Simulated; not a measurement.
# H_i (bond centre, by O) (+1) in a 80-atom cell of Al2O3 (R-3c), part 2 of 2

Aim: the structure, spin and electronic states of H_i (bond centre, by O) in Al2O3 (R-3c) with charge +1. The model is a cell of 80 host atoms with 1 H put in.

Plane-wave PAW DFT, PBE; relaxation and single points of a defect supercell at fixed charge in a uniform background.

So far: The starting structure; Relaxing the atoms, PBE.

### 3. Single point on the relaxed structure

Level of this step: plane-wave PAW DFT, PBE; single point of a charged defect supercell on the structure relaxed with PBE; PAW set soft_1.

This run also reports how far each state near the gap is spread.

qp1.point/input.yaml reads:

```yaml
crystal:
  checkpoint: "../qp1.relax_smeared.run"
  host: checkpoint
total_charge: 1
basis:
  ecutwfc: 420
  xc_grid: 2
hamiltonian:
  xc: pbe
  pseudopotentials: { kind: paw, paw: { folder: soft_1 } }
kpoints:
  mp_grid: { grid: [1, 1, 1] }
scf:
  occupations: { method: fermi_dirac, width: 0.01 }
  max_iter: 80
output:
  forces: true
  eigenvalues: true
  charged_corrections:
    epsilon: [3.29, 3.29, 3.26]
    static_epsilon: [9.66, 9.66, 11.75]
    defect_position: [0.525524, 0.35206, 0.448988]
  eigenstates: { localisation: true }
  populations: true
  band_densities: [{ bands: [v1, v1] }, { bands: [c1, c1] }]
  write_density: true
  write_potential: true
  volumetric_format: npy
  elf: true
checkpoint:
  read: "../qp1.relax_smeared.run"
  write: "../qp1.point.run"
  compress: false
  write_wavefunctions: false
  write_every: 100000
```

Launch:

```
$ dft run input.yaml --threads 4 --pin off --max-ram 7536MiB --backend cpu --events-out ev --progress --plain --runs-dir out
```

Numbers of over 12 decimals in the logs are rounded to 6 here.

The log of the run:

```text
[...]
crystal.checkpoint: the structure is that of <dir>, a `relax` run, at its step 14: its result, under pbe at a charge of 1 e; 81 atoms read, 0 with a starting moment; crystal.structure_sha256 for this input is
[...]
Crystal: 81 atoms, lattice volume = 700.532 Å³
Basis set: ecut = 420 eV, 13721 PW (Γ), exchange–correlation on 144×144×144 points (8 copies of the dense FFT grid, shifted against one another)
Bands: 273, of which v1, the nominal top of the filled ones, is band 192 counted from 1 (191 counted from 0)
Symmetry: 1 space group operations
[...]
k-points: 1
[...]
SCF iter   1: F=—  HF=-44581.476317 eV  |F-HF|=—  |Δ(HF+E_count)|=         —  Δρ=1.22e-6  dr2=8.26e-9  ethr=6.79e-12  ⟨swp⟩=5.0  Hψ=645  notcnv=0
[...]
SCF iter   2: F=-44581.476317 eV  HF=-44581.476317 eV  |F-HF|=9.17e-10  |Δ(HF+E_count)|=   1.37e-9  Δρ=6.59e-7  dr2=2.78e-9  ethr=2.15e-12  ⟨swp⟩=7.0  Hψ=1200  notcnv=0
SCF 1 converged in 2 iterations: F = -44581.476317 eV  dr2 = 2.78e-9
[...]
SCF converged after 2 iterations
Free energy (F): -44581.476317 eV
[...]
Internal energy: -44581.476317 eV  (E = F + TS)
E sigma→0 (E₀):  -44581.476317 eV
Fermi energy:    10.262409 eV
[...]
--- Forces (eV/Å), atoms counted from 1 ---
  atom   1  Al     0.00034888     0.00039693    -0.00098730
  atom   2  Al    -0.00175093     0.00062386    -0.00174605
  [... 13 atoms left out ...]
  atom  16  O     -0.00139297    -0.00050172     0.00051175
  [... 1 atom left out ...]
  atom  18  O     -0.00042163     0.00019635     0.00079026
  [... 1 atom left out ...]
  atom  20  O      0.00007225     0.00085587    -0.00108559
  [... 5 atoms left out ...]
  atom  26  O      0.00014713    -0.00099407    -0.00024888
  [... 14 atoms left out ...]
  atom  41  Al    -0.00151931     0.00122575     0.00201463
  [... 5 atoms left out ...]
  atom  47  O      0.00007590    -0.00064444     0.00058946
  [... 1 atom left out ...]
  atom  49  O      0.00042164    -0.00256887    -0.00058991
  [... 3 atoms left out ...]
  atom  53  Al     0.00001180    -0.00173634    -0.00081000
  [... 27 atoms left out ...]
  atom  81  H     -0.00049669    -0.00205620     0.00059508
  max |Σ_I F_I| component: 1.43e-5 eV/Å
[...]
F Makov-Payne    = n/a  (the rows are of the electrons' constant alone; dft place-levels tells what screens the charge)
[...]
--- Band table (eV) ---
[...]
--- Löwdin populations: 81 sites ---
  site symbol       q [e]
     0     Al      1.7096
     1     Al      1.7282
  [... 13 atoms left out ...]
    15      O      6.7822
  [... 1 atom left out ...]
    17      O      6.7833
  [... 1 atom left out ...]
    19      O      6.7859
  [... 5 atoms left out ...]
    25      O      6.7886
  [... 14 atoms left out ...]
    40     Al      1.7176
  [... 5 atoms left out ...]
    46      O      6.7864
  [... 1 atom left out ...]
    48      O      6.6489
  [... 3 atoms left out ...]
    52     Al      1.7007
  [... 27 atoms left out ...]
    80      H      0.6241
  spilling = 0.007503 (of n_electrons = 384.000000)
--- Band densities, each state counted as filled ---
  window                                       electrons  max residual (eV)  cut levels
  bands: [v1, v1]                               2.000000             1.2e-9           0
  bands: [c1, c1]                               2.000000             1.0e-5           0
```

Elapsed: 3.9 s, on 4 threads of Arm Neoverse V2, shared host; peak memory 0.87 GiB; 14 s of CPU time.

States next to the filling edge at the first k-point, on the run's own zero (eigenstates.tsv). The participation number counts the atoms that a state is spread over, of 81; bands count from 0.

```csv
spin,band,energy (eV),occupation,participation,largest share on,share
both,186,7.151,2.00,25.6,O67,0.11
both,187,7.153,2.00,24.2,O38,0.09
both,188,7.158,2.00,27.4,O27,0.11
both,189,7.316,2.00,49.8,O70,0.03
both,190,7.332,2.00,48.9,O26,0.03
both,191,7.366,2.00,50.6,O38,0.03
both,192,13.159,0.00,79.9,O49,0.02
both,193,15.572,0.00,39.1,H81,0.10
both,194,15.692,0.00,72.4,Al53,0.03
both,195,15.967,0.00,31.8,H81,0.12
both,196,16.277,0.00,75.5,Al4,0.02
```

Under PBE at the zone centre alone, the highest filled state is spread over 51 of 81 atoms, and the lowest empty one, 5.79 eV above it, is spread over 80 of 81 atoms.

Löwdin populations of the atoms near the centre, and their excess over far atoms of the same element, which can also hold differences between inequivalent host sites (the log counts sites from 0):

```
atom  distance from the centre (Å)  electrons  excess
 O49                          0.85      6.649  -0.137
 Al2                          1.10      1.728   0.012
 H81                          1.28      0.624       -
 O18                          2.15      6.783  -0.002
 O20                          2.22      6.786   0.000
 O47                          2.25      6.786   0.001
 O26                          2.26      6.789   0.003
Al53                          2.31      1.701  -0.015
```

Smooth density of the highest filled band in the bc plane at fractional x = 0.526, through the centre, with atoms of O and Al and H within 0.45 Å of it.

Ten steps, logarithmic in the rise over the least value, from '0' (0.00 × 1e-2 Å⁻³) to '9' (8.25 × 1e-2 Å⁻³), each cell a mean:
```
00000001331000000000002210000
00000000121000000000000110000
00000000000000011100000000000
00121000000000024430000121000
12244100002210014764100145310
13356411344541022676301358740
02324420368763023434311478752
00220110147654102331110257522
00010000013311100122000013420
00000000000100000001100000110
00000001110000000000111010000
00000001231000000000012200000
00000000132100000000002320000
00000000011100000000000121000
00000000000000011100000100000
01331000011100013430000233100
01565201113420014664100256420
12377511456752023576302469851
02325520378885124534312589963
01221110147654202441100369732
00011000002311100232000025530
00001100000000000011100001221
00000012100000000000110011000
00000012310000000000012111100
```
Columns run along b (10.4 Å), rows up along c (10.4 Å). Atoms in or near the plane, at fractional coordinates: O at (0.12, 0.28), O at (0.12, 0.77), O at (0.63, 0.28), O at (0.62, 0.78), Al at (0.07, 0.08), O at (0.38, 0.22), Al at (0.07, 0.58), O at (0.37, 0.71), Al at (0.57, 0.07), O at (0.87, 0.22), Al at (0.58, 0.57), O at (0.87, 0.72), H at (0.37, 0.53).

Smooth density of the lowest empty band in the bc plane at fractional x = 0.526, through the centre, with atoms of O and Al and H within 0.45 Å of it.

Ten steps, logarithmic in the rise over the least value, from '_' (0.02 × 1e-2 Å⁻³) to '@' (3.79 × 1e-2 Å⁻³), each cell a mean:
```
++============--::....::====================--::..::====++
====================----==++====================----==++++
==----==========++++++++++++==--::--======----======++++++
::__..::============++****++--__....::====--::::--==++++==
..--++++::====--....::==****==..++++::--====....--::--====
----##%%**::==--..**##==--++==..++##**::--==::==####++::==
==::--****::--==::##@@@@##::====::==++--::==--::##@@%%==::
====--::::__--====--%%@@%%==--++==::..__..--==----##%%++..
======++====--==++==--++++::--++======--::----==::..--::::
++++==++****==----==****++==++++++========::::::----::::==
++++++++++**++--__..++######******++======--____..----====
++++++++++****==::--::++######****++++====--..____..--====
==========++++++--::::::++********++++======--::....--====
==============++++==----==++**++++++============----======
--------==========++++++++++==============----========++==
::__....--====--::--==++++++--......--====--::::--====++==
..::++==..--==::__----::====--__==++--::==--....--::--====
::..****==::==--..**%%##------..==##**::--==::--####++::--
==::::++++..--==::++@@@@##::----..==++--..==--::##@@%%==::
====--....__::====..++####----====--..__..--==----####++..
========--::::--==--..::--..--========------====::..--::..
============--::::----::::--==++======++==--::------::::--
++++++======--..____::--====++++++========--..__..----====
++++++========::______--======++++++======--..____::======
```
Columns run along b (10.4 Å), rows up along c (10.4 Å). Atoms in or near the plane, at fractional coordinates: O at (0.12, 0.28), O at (0.12, 0.77), O at (0.63, 0.28), O at (0.62, 0.78), Al at (0.07, 0.08), O at (0.38, 0.22), Al at (0.07, 0.58), O at (0.37, 0.71), Al at (0.57, 0.07), O at (0.87, 0.22), Al at (0.58, 0.57), O at (0.87, 0.72), H at (0.37, 0.53).

Electrostatic potential energy in the bc plane at fractional x = 0.526, through the centre, with atoms of O and Al and H within 0.45 Å of it. With pseudopotentials it is smooth inside the atoms' cores, unlike the true potential.

Ten even steps from '0' (-25 eV) to '9' (13 eV), each cell a mean:
```
99988888877899999887888777899
99999999875678999999998865689
99999999975557999999999875568
99999999997656898999999987667
86358999977877884379999757878
86103888710378883016888400488
77512688820027887315888600048
55667898872005755678888862026
56656899998657655557999998777
56875799988889856765899999998
85665589886579975664689999999
98655688877668997655688789999
99988888876788999988888777899
99999999876778999999998865689
99999999986668999999999875568
99999999998667899999999987667
86358999866778884479999757878
86103888710268884016888400488
88622788830017887425888700048
55677888883004755678888862027
55656899999767655558999998777
65775799999999756855899999998
86565589999999975664789999999
98755688888999997655788789999
```
Columns run along b (10.4 Å; values clipped at the 3rd and 97th percentile), rows up along c (10.4 Å). Atoms in or near the plane, at fractional coordinates: O at (0.12, 0.28), O at (0.12, 0.77), O at (0.63, 0.28), O at (0.62, 0.78), Al at (0.07, 0.08), O at (0.38, 0.22), Al at (0.07, 0.58), O at (0.37, 0.71), Al at (0.57, 0.07), O at (0.87, 0.22), Al at (0.58, 0.57), O at (0.87, 0.72), H at (0.37, 0.53).

From the caveats of place-levels on the PBE run of this state at the zone centre alone, each cut to its opening words:

- charge +1: it parts from the run at its places by a charge that spreads by about 3.2 Å along one vector (1.4 Å or more is wide), by its potential at epsilon [3.29, 3.29, [...]
- charge +1: its only k-point is the zone centre, where a defect's energies can be off by tenths of an eV or more
- charge +1: its displacements don't fall off away from the defect: farther atoms stand 0.012 Å off the host's places

### 4. What came out

* charge: +1
* total moment: none, the run has no spin polarisation
* energy gained in the first finished relaxation of this state as set up: 13.65 eV, from the start as set up
* largest displacement from the places given at the start: 1.28 Å
* neighbours of H81: O 1.01, O 1.72, Al 2.05, Al 2.13, O 2.17, O 2.32, Al 2.33 Å
* highest filled state at the first k-point: spread over 51 of 81 atoms
* lowest empty state at the first k-point: 5.79 eV above it, spread over 80 of 81 atoms

In words: At charge +1 the cell relaxes by 13.65 eV from its start (a figure that depends in part on that start) in its first finished relaxation; after the last one (PBE) atoms stand up to 1.28 Å from the places given at the start; at the first k-point the highest filled state is spread over 51 of 81 atoms and the lowest empty one lies 5.79 eV above it. place-levels (PBE) holds charge +1 at 0 μB, and puts (+1/−1) at 4.16 eV above the valence top, with a gap of 5.85 eV. The energy fell by 13.650 eV from the randomly displaced start; against the sites as typed, H81 ends farthest off, by 1.28 Å, once the mean shift is taken out. H81 ends 1.28 Å from where it was put, so the defect's name tells the start alone. Against a neutral run at the same places, place-levels reads the difference in charge as wide (3.16 Å where it is widest against the cell, wide from 1.37 Å); the carrier so read can be that of either run. Keep in mind: sampling at the zone centre alone can move energies of charged and open-shell states by tenths of an eV or more in cells of this size; PBE makes the gap too small and tends to spread out bound carriers.

[Logs are printed without paths, hosts, clocks, repeated set-up lines and the standing remarks that a program may print on its own settings, such as how far it seeks lower states.]

[Hosts, paths, dates, database ids (printed as entryN), source tags and the programs' standing remarks are cut or masked in the printed files.]

[A defect's name tells the site on which it was built; relaxed atoms can leave that site.]

[For some hosts the program warned that the k-mesh of the response run may be too coarse for force constants and the static dielectric constant; such warnings are not shown here.]
